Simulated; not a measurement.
# O_F (0) in a 24-atom cell of RbScF4 (Cmcm)

How does the lattice of RbScF4 (Cmcm) respond to O_F at charge 0, and which states lie at the filling edge? The model is a cell of 24 host atoms with 1 F taken out and 1 O put in.

Main program and level: unnamed code; plane-wave PAW DFT, r2SCAN; relaxation and single points of a defect supercell.

**1. Set-up**

The cell holds 24 atoms: 4 Rb, 4 Sc, 1 O and 15 F. Its edges and angles: a = 8.192 Å, b = 6.812 Å, c = 7.992 Å, α = 90.0°, β = 90.0°, γ = 107.5°. It derives from RbScF4 (space group Cmcm). Nearest the centre at fractional (0.250, 0.000, 0.500): O5 at 0.00 Å, Sc3 at 2.05 Å, Sc15 at 2.05 Å, F9 at 2.84 Å, F10 at 2.84 Å, F22 at 2.84 Å, F21 at 2.84 Å, F11 at 2.90 Å.

As a file:

```xyz
24
Lattice="-8.1916 0.0000 0.0000 2.0479 -6.4971 0.0000 0.0000 0.0000 7.9925" Properties=species:S:1:pos:R:3 pbc="T T T"
Rb   -2.0479   -2.9983    5.9944
Rb    0.0000   -3.4989    1.9981
Sc    0.0000    0.0000    3.9962
Sc    0.0000    0.0000    0.0000
O    -2.0479    0.0000    3.9962
F    -2.0479    0.0000    0.0000
F    -2.0479   -4.5647    0.3884
F     0.0000   -1.9324    7.6041
F     0.0000   -1.9324    4.3846
F    -2.0479   -4.5647    3.6079
F    -2.0479   -6.0510    5.9944
F     0.0000   -0.4462    1.9981
Rb   -6.1437   -2.9983    5.9944
Rb   -4.0958   -3.4989    1.9981
Sc   -4.0958    0.0000    3.9962
Sc   -4.0958    0.0000    0.0000
F    -6.1437    0.0000    3.9962
F    -6.1437    0.0000    0.0000
F    -6.1437   -4.5647    0.3884
F    -4.0958   -1.9324    7.6041
F    -4.0958   -1.9324    4.3846
F    -6.1437   -4.5647    3.6079
F    -6.1437   -6.0510    5.9944
F    -4.0958   -0.4462    1.9981
```

Known beforehand: the electronic dielectric constant, (2.16, 2.20, 2.18), and the static one, (7.38, 6.94, 7.66), computed on the host (DFPT, PBEsol).

The cell's shortest repeat is 6.8 Å.

The run is spin-polarised, with the moment locked to 1 μB.

**2. Relaxing the atoms, r2SCAN**

Random displacements of about 0.03 Å break the site symmetry at the start, so that the relaxation can reach a distorted minimum if there is one. Forces are taken at the zone centre alone. The electron count is odd, so at least one spin is unpaired; this run locks the moment at 1 μB.

Contents of q0_M1.relax/input.yaml:

```yaml
crystal:
  lattice:
    - [-4.09580862, 0.0, 0.0]
    - [2.04790431, -6.49714736, 0.0]
    - [0.0, 0.0, 7.99248077]
  atoms:
    - { symbol: Rb, position: [0.73073853, 0.46147705, 0.75] }
    - { symbol: Rb, position: [0.26926147, 0.53852295, 0.25] }
    - { symbol: Sc, position: [0.0, 0.0, 0.5] }
    - { symbol: Sc, position: [0.0, 0.0, 0.0] }
    - { symbol: F, position: [0.5, 0.0, 0.5] }
    - { symbol: F, position: [0.5, 0.0, 0.0] }
    - { symbol: F, position: [0.85128607, 0.70257215, 0.04859445] }
    - { symbol: F, position: [0.14871393, 0.29742785, 0.95140555] }
    - { symbol: F, position: [0.14871393, 0.29742785, 0.54859445] }
    - { symbol: F, position: [0.85128607, 0.70257215, 0.45140555] }
    - { symbol: F, position: [0.96566429, 0.93132859, 0.75] }
    - { symbol: F, position: [0.03433571, 0.06867141, 0.25] }
  supercell: [2, 1, 1]
  defects: [{ substitution: { at: 4, symbol: O } }]
basis:
  ecutwfc: 500
  xc_grid: 2
hamiltonian:
  xc: r2scan
kpoints:
  mp_grid: { grid: [1, 1, 1] }
magnetization:
  spin_polarized: true
  initial_magnetization: 1
  spin_locking: { lock_magnetization: hard }
scf:
  occupations: { method: fixed }
  max_iter: 60
output:
  forces: true
  charged_corrections: { epsilon: [2.16, 2.2, 2.18], static_epsilon: [7.38, 6.94, 7.66] }
relax:
  f_tol: 0.02
  max_steps: 80
  random_displacement: { amplitude: 0.03, seed: 5841 }
checkpoint:
  write: "../q0_M1.relax.run"
  compress: false
  write_wavefunctions: true
  write_every: 100000
```

The run is started by

```console
dft run input.yaml --threads 2 --pin off --max-ram 3768MiB --backend cpu --events-out ev --progress --plain --runs-dir out
```

Numbers of over 12 decimals in the logs are rounded to 6 here.

Log:

```text
[... repeated set-up lines and file paths are left out, and long positions are rounded to six places ...]
Warning: This run holds its total moment fixed (magnetization.spin_locking.lock_magnetization: hard) and mixes its density by anderson or broyden (scf.mixing.algorithm, typed or taken by auto). [...]
Engine: dft, aarch64-unknown-linux-gnu
Pseudopotentials: kind: paw
Pseudopotential: Rb, paw, valence charge 9, recommended cutoff 500 eV (meta_gga), Rb.paw
Pseudopotential: Sc, paw, valence charge 11, recommended cutoff 500 eV (meta_gga), Sc.paw
Pseudopotential: O, paw, valence charge 6, recommended cutoff 500 eV (meta_gga), O.paw
Pseudopotential: F, paw, valence charge 7, recommended cutoff 500 eV (meta_gga), F.paw
Functional definition: r2SCAN
  parameter k0 = 0.174
  parameter k1 = 0.065
  parameter a1 = 4.9479
  exchange = r2scan_x(k0 = k0, k1 = k1, a1 = a1)
  correlation = r2scan_c
Crystal: 24 atoms, lattice volume = 425.377 Å³
Basis set: ecut = 500 eV, 10819 PW (Γ), exchange–correlation on 120×100×120 points (8 copies of the dense FFT grid, shifted against one another)
Bands: 120, of which v1, the nominal top of the filled ones, is band 96 counted from 1 (95 counted from 0)
Symmetry: 1 space group operations
k-points: 1
Non-local potential: Rb, projectors of the file, l = 0: 3, l = 1: 2, l = 2: 2
Non-local potential: Sc, projectors of the file, l = 0: 3, l = 1: 2, l = 2: 3, l = 3: 1
Non-local potential: O, projectors of the file, l = 0: 2, l = 1: 2, l = 2: 1
Non-local potential: F, projectors of the file, l = 0: 2, l = 1: 2, l = 2: 1
PAW form: soft (Blöchl's): semilocal exchange-correlation on the pseudo side does not see the compensation charge
PAW frozen core: Rb, regenerated for the run's functional (the file was generated under x = pbe(κ = 0.804, μ = 0.219515), c = pbe(β = 0.066725))
PAW frozen core: Sc, regenerated for the run's functional (the file was generated under x = pbe(κ = 0.804, μ = 0.219515), c = pbe(β = 0.066725))
PAW frozen core: O, regenerated for the run's functional (the file was generated under x = pbe(κ = 0.804, μ = 0.219515), c = pbe(β = 0.066725))
PAW frozen core: F, regenerated for the run's functional (the file was generated under x = pbe(κ = 0.804, μ = 0.219515), c = pbe(β = 0.066725))
PAW one-centre angular grid: Rb, 302 points (default); XC on 160 Gauss nodes
PAW one-centre angular grid: Sc, 590 points (default); XC on 160 Gauss nodes
PAW one-centre angular grid: O, 302 points (default); XC on 160 Gauss nodes
PAW one-centre angular grid: F, 302 points (default); XC on 160 Gauss nodes
Initial density: superposition of atomic densities (chi_scale 0.1, normalization cell, long waves kept (reshape's long-wave potential 0.16 eV rms))
Starting moments: Σ|m| = 1 μB on 24 of 24 sites
Initial wavefunctions: pseudopotential atomic-orbital guess
Functional: x = r2scan, c = r2scan; τ floored in thin density (d = 2e-4 eV/Å³)
SCF iter   1: F=—  HF=-34445.501057 eV  |F-HF|=—  |Δ(HF+E_count)|=         —  Δρ=6.02e-2 (↑5.15e-2 ↓6.02e-2)  dr2=5.92e1  dr2_τ=3.92e-1  dr2_m=3.65e-1  M=1.000 μB ∫|m|=1.103 μB  β_m=1.20  ethr=3.10e-3  ⟨swp⟩=4.0  Hψ=684  notcnv=0  defer=39
preconditioner: auto → Resta (q_TF=auto, 2.387 Å⁻¹)  ε∞=3.9  [insulator: Δε(μ)=0.398 eV  Ē_g=12.970 eV  n_scr=94 (ndim 8)  ℏωp=22.1 eV  f_vac=0.071  ε∞_Penn≈3.9]
spin=Collinear: Resta preconditioning applied to the charge; magnetization (m = ρ↑ − ρ↓) channel mixes plain (no charge-response kernel on spin).
SCF iter   2: F=—  HF=-34433.807379 eV  |F-HF|=—  |Δ(HF+E_count)|=    1.17e1  Δρ=3.20e-2 (↑2.05e-2 ↓3.20e-2)  dr2=1.02e1  dr2_τ=3.20e-1  dr2_m=1.07e0  M=1.000 μB ∫|m|=1.211 μB  β_m=1.20  ethr=3.10e-3  ⟨swp⟩=3.0  Hψ=432  notcnv=0  defer=40  κ⁻¹=1.0e0(r=1)
SCF iter   3: F=—  HF=-34433.125929 eV  |F-HF|=—  |Δ(HF+E_count)|=   6.81e-1  Δρ=1.53e-2 (↑1.38e-2 ↓1.53e-2)  dr2=5.35e0  dr2_τ=2.60e-2  dr2_m=2.26e-2  M=1.000 μB ∫|m|=1.174 μB  β_m=1.20  ethr=3.10e-3  ⟨swp⟩=2.5  Hψ=407  notcnv=0  defer=36  κ⁻¹=6.0e-2(r=2)
SCF iter   4: F=—  HF=-34432.380177 eV  |F-HF|=—  |Δ(HF+E_count)|=   7.46e-1  Δρ=8.45e-3 (↑8.45e-3 ↓7.78e-3)  dr2=2.23e0  dr2_τ=1.26e-2  dr2_m=1.01e-2  M=1.000 μB ∫|m|=1.135 μB  β_m=1.20  ethr=2.80e-3  ⟨swp⟩=2.0  Hψ=351  notcnv=0  defer=41  κ⁻¹=1.4e-2(r=3)
SCF iter   5: F=—  HF=-34431.956978 eV  |F-HF|=—  |Δ(HF+E_count)|=   4.23e-1  Δρ=4.67e-3 (↑3.65e-3 ↓4.67e-3)  dr2=5.12e-1  dr2_τ=3.48e-3  dr2_m=8.47e-3  M=1.000 μB ∫|m|=1.113 μB  β_m=1.20  ethr=1.17e-3  ⟨swp⟩=2.5  Hψ=403  notcnv=0  defer=44  κ⁻¹=3.7e-3(r=4)
SCF iter   6: F=—  HF=-34431.883237 eV  |F-HF|=—  |Δ(HF+E_count)|=   7.37e-2  Δρ=3.11e-3 (↑2.91e-3 ↓3.11e-3)  dr2=1.70e-1  dr2_τ=1.57e-3  dr2_m=9.26e-4  M=1.000 μB ∫|m|=1.106 μB  β_m=1.20  ethr=2.68e-4  ⟨swp⟩=2.0  Hψ=362  notcnv=0  defer=43  κ⁻¹=1.0e-3(r=5)
SCF iter   7: F=—  HF=-34431.895425 eV  |F-HF|=—  |Δ(HF+E_count)|=   1.22e-2  Δρ=2.37e-3 (↑1.86e-3 ↓2.37e-3)  dr2=5.65e-2  dr2_τ=6.01e-4  dr2_m=8.62e-4  M=1.000 μB ∫|m|=1.103 μB  β_m=1.20  ethr=8.92e-5  ⟨swp⟩=2.0  Hψ=357  notcnv=0  defer=45  κ⁻¹=2.4e-4(r=6)
SCF iter   8: F=—  HF=-34431.920948 eV  |F-HF|=—  |Δ(HF+E_count)|=   2.55e-2  Δρ=2.04e-3 (↑1.15e-3 ↓2.04e-3)  dr2=1.75e-2  dr2_τ=1.33e-4  dr2_m=1.01e-3  M=1.000 μB ∫|m|=1.104 μB  β_m=1.20  ethr=2.96e-5  ⟨swp⟩=2.5  Hψ=329  notcnv=0  defer=45  κ⁻¹=4.6e-5(r=7)
SCF iter   9: F=—  HF=-34431.929547 eV  |F-HF|=—  |Δ(HF+E_count)|=   8.60e-3  Δρ=2.07e-3 (↑1.12e-3 ↓2.07e-3)  dr2=1.62e-2  dr2_τ=1.02e-4  dr2_m=9.62e-4  M=1.000 μB ∫|m|=1.104 μB  β_m=1.20  ethr=9.18e-6  ⟨swp⟩=2.5  Hψ=360  notcnv=0  defer=41  κ⁻¹=9.0e-6(r=8)
SCF iter  10: F=—  HF=-34431.936309 eV  |F-HF|=—  |Δ(HF+E_count)|=   6.76e-3  Δρ=2.07e-3 (↑1.12e-3 ↓2.07e-3)  dr2=1.59e-2  dr2_τ=8.40e-5  dr2_m=9.24e-4  M=1.000 μB ∫|m|=1.105 μB  β_m=1.20  ethr=8.46e-6  ⟨swp⟩=2.5  Hψ=330  notcnv=0  defer=42  κ⁻¹=1.7e-5(r=8)
SCF iter  11: F=—  HF=-34431.942279 eV  |F-HF|=—  |Δ(HF+E_count)|=   5.97e-3  Δρ=2.06e-3 (↑1.13e-3 ↓2.06e-3)  dr2=1.58e-2  dr2_τ=7.70e-5  dr2_m=8.88e-4  M=1.000 μB ∫|m|=1.107 μB  β_m=1.20  ethr=8.32e-6  ⟨swp⟩=2.5  Hψ=327  notcnv=0  defer=40  κ⁻¹=7.0e-6(r=8)
SCF iter  12: F=—  HF=-34431.952512 eV  |F-HF|=—  |Δ(HF+E_count)|=   1.02e-2  Δρ=2.00e-3 (↑1.09e-3 ↓2.00e-3)  dr2=1.50e-2  dr2_τ=7.50e-5  dr2_m=8.41e-4  M=1.000 μB ∫|m|=1.109 μB  β_m=1.20  ethr=8.25e-6  ⟨swp⟩=2.5  Hψ=353  notcnv=0  defer=44  κ⁻¹=4.6e-6(r=8)
SCF iter  13: F=—  HF=-34431.977369 eV  |F-HF|=—  |Δ(HF+E_count)|=   2.49e-2  Δρ=1.74e-3 (↑9.95e-4 ↓1.74e-3)  dr2=1.01e-2  dr2_τ=1.11e-4  dr2_m=1.92e-3  M=1.000 μB ∫|m|=1.115 μB  β_m=1.20  ethr=7.87e-6  ⟨swp⟩=3.5  Hψ=500  notcnv=0  defer=45  κ⁻¹=2.5e-5(r=8)
[...]
SCF iter   5: F=—  HF=-34432.251027 eV  |F-HF|=—  |Δ(HF+E_count)|=   3.60e-4  Δρ=3.27e-5 (↑3.12e-5 ↓3.27e-5)  dr2=8.78e-6  dr2_τ=1.16e-7  dr2_m=3.84e-8  M=1.000 μB ∫|m|=1.126 μB  β_m=1.20  ethr=1.20e-8  ⟨swp⟩=2.0  Hψ=327  notcnv=0  defer=34  κ⁻¹=2.4e-4(r=4)
SCF iter   6: F=—  HF=-34432.251030 eV  |F-HF|=—  |Δ(HF+E_count)|=   2.84e-6  Δρ=1.11e-5 (↑8.62e-6 ↓1.11e-5)  dr2=1.02e-6  dr2_τ=1.77e-8  dr2_m=4.72e-8  M=1.000 μB ∫|m|=1.126 μB  β_m=1.20  ethr=4.60e-9  ⟨swp⟩=2.0  Hψ=379  notcnv=0  defer=34  κ⁻¹=3.6e-5(r=5)
SCF iter   7: F=—  HF=-34432.251031 eV  |F-HF|=—  |Δ(HF+E_count)|=   4.95e-7  Δρ=6.98e-6 (↑6.05e-6 ↓6.98e-6)  dr2=3.12e-7  dr2_τ=7.23e-9  dr2_m=7.24e-9  M=1.000 μB ∫|m|=1.126 μB  β_m=1.20  ethr=5.35e-10  ⟨swp⟩=2.0  Hψ=327  notcnv=0  defer=34  κ⁻¹=9.8e-6(r=6)
SCF iter   8: F=—  HF=-34432.251031 eV  |F-HF|=—  |Δ(HF+E_count)|=   1.82e-7  Δρ=4.72e-6 (↑4.05e-6 ↓4.72e-6)  dr2=1.27e-7  dr2_τ=2.88e-9  dr2_m=1.39e-9  M=1.000 μB ∫|m|=1.126 μB  β_m=1.20  ethr=5.24e-11  ⟨swp⟩=4.0  Hψ=623  notcnv=0  κ⁻¹=2.5e-6(r=7)
SCF iter   9: F=-34432.251031 eV  HF=-34432.251031 eV  |F-HF|=1.20e-8  |Δ(HF+E_count)|=   9.35e-8  Δρ=1.95e-6 (↑1.66e-6 ↓1.95e-6)  dr2=2.74e-8  dr2_τ=3.21e-10  dr2_m=7.42e-10  M=1.000 μB ∫|m|=1.126 μB  ethr=5.24e-11  ⟨swp⟩=3.5  Hψ=613  notcnv=0
SCF 17 converged in 9 iterations: F = -34432.251031 eV  dr2 = 2.74e-8
relax step  17: F+E_penalty+E_count = -34432.25103104 eV  Δ(F+E_penalty+E_count) = -4.730e-4 eV  max|allowed force component| = 4.898e-3 eV/Å  Δτ_max = 0.0125 Å  (9 SCF iters, accepted)
NSCF: frozen V_eff on 1 k-points
the band table was solved once a step of the walk had ended and its energy, with any forces and stress, was formed, with the checks that follow a solve (1181 applications of the Hamiltonian). They found nothing against the state; [...]
iter 1 solved again at ethr=1.43e-11 eV; its pass at ethr=3.10e-3 eV (dr2=2.74e-8 eV) is discarded
SCF iter   1: F=—  HF=-34432.251031 eV  |F-HF|=—  |Δ(HF+E_count)|=         —  Δρ=1.95e-6 (↑1.66e-6 ↓1.95e-6)  dr2=2.73e-8  dr2_τ=3.20e-10  dr2_m=7.41e-10  M=1.000 μB ∫|m|=1.126 μB  β_m=1.20  ethr=1.43e-11  ⟨swp⟩=1.0  Hψ=666  notcnv=0
SCF iter   2: F=-34432.251031 eV  HF=-34432.251031 eV  |F-HF|=8.77e-9  |Δ(HF+E_count)|=   6.65e-9  Δρ=1.66e-6 (↑1.24e-6 ↓1.66e-6)  dr2=1.83e-8  dr2_τ=1.50e-10  dr2_m=3.52e-10  M=1.000 μB ∫|m|=1.126 μB  ethr=1.43e-11  ⟨swp⟩=3.0  Hψ=556  notcnv=0
SCF 18 converged in 2 iterations: F = -34432.251031 eV  dr2 = 1.83e-8
NSCF: frozen V_eff on 1 k-points
the band table was solved once a step of the walk had ended and its energy, with any forces and stress, was formed, with the checks that follow a solve (914 applications of the Hamiltonian). They found nothing against the state; [...]
SCF converged after 2 iterations
Stability not checked: this state was not tested for a lower state beside it, because the mixer in use, unlike msr1, does not test its closes by its own steps (another_mixer; see scf.mixing.algorithm and scf.lower_state_search)
Magnetization: 1.0000 μB (96.0000 up, 95.0000 down)
Absolute magnetization: 1.1274 μB (∫|ρ↑−ρ↓|, with the PAW one-centre terms)
Spin contamination: 0.0052 ħ² per cell (⟨S²⟩ above its minimum at these occupations)
Per-site moments (μB) at R_I (Å): [(0.000229261, 1.155458), (-0.000154413, 1.143804), (-0.00795232, 0.810144), [... 21 left out ...]
Free energy (F): -34432.251031 eV
Harris-Foulkes:  -34432.251031 eV  (|F-HF|=8.77e-9)
Internal energy: -34432.251031 eV  (E = F + TS)
E sigma→0 (E₀):  -34432.251031 eV
Fermi energy:    1.453097 (↑ 0.865887, ↓ 1.453097) eV
--- Per-component energies (eV) ---
  E_band       = -2007.281451
  E_kinetic    = 5123.993838
  E_local      = -18075.931328  (includes V_loc(G=0)·N_el)
  E_nonlocal   = 2131.039297
  E_hartree    = 6672.053399
  E_xc         = -2174.533283
  E_vxc        = -3040.337471  (∫ρ·V_xc dr)
  E_paw        = -17592.030144  (= ΣΔE_a)
  E_vpaw       = -1699.217104  (= ΣTr[D̂ρ^β])
  E_aug_tail   = 0.016434  (compensation charges beyond the density's cutoff)
  E_vtau       = 209.048840  (kinetic-family band-sum trace: ∫τ·v_τ [+ j·A + Jᵃ·Aᵃ] dr)
  E_ewald      = -10514.814753
  E_core_change = -2.044491  (= ΣΔE_core)
  E_smearing   = -0.000000  (= −TS)
  E_closure    = 0.000000  (closes the sum)
  Σ components = -34432.251031   (vs F -34432.251031, Δ=0.00e0)
--- Forces (eV/Å), atoms counted from 1 ---
  atom   1  Rb     0.00076516     0.00037679    -0.00140319
  atom   2  Rb    -0.00392198     0.00202304     0.00076551
  atom   3  Sc     0.00141604    -0.00125864     0.00187703
  atom   4  Sc    -0.00073767    -0.00157227    -0.00428874
  atom   5  O      0.00234337    -0.00098962     0.00169159
  atom   6  F      0.00227112     0.00117553    -0.00008861
  atom   7  F      0.00309156    -0.00120115    -0.00002604
  atom   8  F     -0.00207190     0.00273527    -0.00091448
  atom   9  F     -0.00147482     0.00217448     0.00177240
  atom  10  F      0.00243267    -0.00086714     0.00122170
  atom  11  F      0.00130858    -0.00034717    -0.00245354
  atom  12  F      0.00167524     0.00025333     0.00234240
  atom  13  Rb     0.00030897    -0.00097292     0.00029987
  atom  14  Rb     0.00099507     0.00196065    -0.00087297
  atom  15  Sc    -0.00057328     0.00277886     0.00052324
  atom  16  Sc     0.00101638     0.00178023    -0.00219764
  atom  17  F     -0.00059896    -0.00040256    -0.00174596
  atom  18  F     -0.00259988    -0.00054661     0.00278448
  atom  19  F      0.00161962    -0.00189435    -0.00024870
  atom  20  F     -0.00215395    -0.00035361    -0.00084869
  atom  21  F     -0.00371841    -0.00297327    -0.00159517
  atom  22  F      0.00363427     0.00376260    -0.00031752
  atom  23  F     -0.00491037     0.00037294    -0.00201798
  atom  24  F     -0.00033561    -0.00077938     0.00268513
  max |Σ_I F_I| component: 5.24e-3 eV/Å
--- Band table (eV) ---
  k-point 0 ↑: bands = ["-47.4341", "-47.4307", "-47.2707", "-47.2666", [... 112 left out ...] "10.6622", "10.7082", "11.0109", "11.1461"]
  k-point 0 ↓: bands = ["-47.4342", "-47.4308", "-47.2851", "-47.2811", [... 112 left out ...] "10.6627", "10.7106", "11.0141", "11.1782"]
--- Relaxed structure (17 steps of the walk, 17 accepted, 0 SCFs on fresh bases) ---
  F+E_penalty+E_count = -34432.25103104 eV   max|allowed force component| = 4.898e-3 eV/Å
  atoms:
    - { symbol: Rb, position: [0.366750, 0.465937, 0.754476] }
    - { symbol: Rb, position: [0.132205, 0.525619, 0.246017] }
    - { symbol: Sc, position: [-0.003865, -0.004008, 0.499653] }
    - { symbol: Sc, position: [-0.001340, -0.002168, -0.002411] }
    - { symbol: O, position: [0.248884, -0.003943, 0.536827] }
    - { symbol: F, position: [0.250780, 0.002571, -0.027612] }
    - { symbol: F, position: [0.419514, 0.708016, 0.049895] }
    - { symbol: F, position: [0.071509, 0.293886, 0.945364] }
    - { symbol: F, position: [0.079267, 0.291148, 0.551831] }
    - { symbol: F, position: [0.406339, 0.707063, 0.455199] }
    - { symbol: F, position: [0.527137, 0.939921, 0.751298] }
    - { symbol: F, position: [0.033545, 0.068439, 0.248342] }
    - { symbol: Rb, position: [0.866767, 0.463969, 0.750554] }
    - { symbol: Rb, position: [0.636562, 0.554319, 0.251246] }
    - { symbol: Sc, position: [0.503405, 0.003836, 0.500138] }
    - { symbol: Sc, position: [0.502061, 0.005133, -0.000176] }
    - { symbol: F, position: [0.745595, -0.015948, 0.463846] }
    - { symbol: F, position: [0.749744, -0.001221, 0.032172] }
    - { symbol: F, position: [0.930180, 0.701626, 0.049329] }
    - { symbol: F, position: [0.579781, 0.302723, 0.952344] }
    - { symbol: F, position: [0.572827, 0.301181, 0.549130] }
    - { symbol: F, position: [0.940216, 0.699401, 0.451395] }
    - { symbol: F, position: [0.941551, 0.925961, 0.750069] }
    - { symbol: F, position: [0.500465, 0.076759, 0.249706] }
```

It took 3.3 min on 2 threads of Arm Neoverse V2, shared host; peak memory 0.83 GiB.

Relaxation path:

```tsv
step	energy less that of the first step (eV)	largest force component (eV/Å)
1	0.0000	1.4701
2	-0.1498	0.3543
3	-0.2009	0.2093
4	-0.2112	0.1141
5	-0.2140	0.0475
6	-0.2155	0.0438
7	-0.2162	0.0184
8	-0.2168	0.0203
9	-0.2182	0.0655
10	-0.2191	0.0948
11	-0.2233	0.0524
12	-0.2250	0.1927
13	-0.2329	0.0906
14	-0.2389	0.0641
15	-0.2394	0.0479
16	-0.2409	0.0294
17	-0.2414	0.0049
```

The atoms that moved most (Å, from the sites as typed, ahead of the random displacement, the mean shift of all atoms taken out):

```tsv
atom	dx	dy	dz	length
F11	-0.346	-0.053	0.007	0.350
F23	0.326	0.038	-0.002	0.328
F17	0.003	0.106	-0.292	0.311
O5	0.000	0.028	0.291	0.293
F18	-0.001	0.011	0.254	0.254
F6	-0.002	-0.014	-0.224	0.224
F10	0.166	-0.026	0.027	0.171
F24	0.152	-0.050	-0.005	0.160
```

Final coordinates:

```xyz
24
Lattice="-8.1916 0.0000 0.0000 2.0479 -6.4971 0.0000 0.0000 0.0000 7.9925" Properties=species:S:1:pos:R:3 pbc="T T T"
Rb   -2.0501   -3.0273    6.0301
Rb   -0.0066   -3.4150    1.9663
Sc    0.0235    0.0260    3.9935
Sc    0.0065    0.0141   -0.0193
O    -2.0468    0.0256    4.2906
F    -2.0490   -0.0167   -0.2207
F    -1.9865   -4.6001    0.3988
F     0.0161   -1.9094    7.5558
F    -0.0531   -1.8916    4.4105
F    -1.8806   -4.5939    3.6382
F    -2.3932   -6.1068    6.0047
F    -0.1346   -0.4447    1.9849
Rb   -6.1501   -3.0145    5.9988
Rb   -4.0793   -3.6015    2.0081
Sc   -4.1158   -0.0249    3.9973
Sc   -4.1022   -0.0333   -0.0014
F    -6.1403    0.1036    3.7073
F    -6.1441    0.0079    0.2571
F    -6.1828   -4.5586    0.3943
F    -4.1294   -1.9668    7.6116
F    -4.0756   -1.9568    4.3889
F    -6.2696   -4.5441    3.6078
F    -5.8165   -6.0161    5.9949
F    -3.9424   -0.4987    1.9958
```

The largest force component ends at 0.0049 eV/Å, within the tolerance of 0.02 eV/Å. The energy fell by 0.24 eV, counted from the randomly displaced start.

Neighbours of O5 at the end:

```tsv
atom	distance (Å)
Sc15	2.090
Sc3	2.091
F10	2.737
F9	2.769
F22	2.806
F21	2.838
F23	2.958
F11	2.967
F24	3.022
```

(Part 1 of 2 ends here.)

[Logs are printed without paths, hosts, clocks, repeated set-up lines and the standing remarks that a program may print on its own settings, such as how far it seeks lower states.]

[Hosts, paths, dates, database ids (printed as entryN), source tags and the programs' standing remarks are cut or masked in the printed files.]

[A defect's name tells the site on which it was built; relaxed atoms can leave that site.]

[For some hosts the program warned that the k-mesh of the response run may be too coarse for force constants and the static dielectric constant; such warnings are not shown here.]
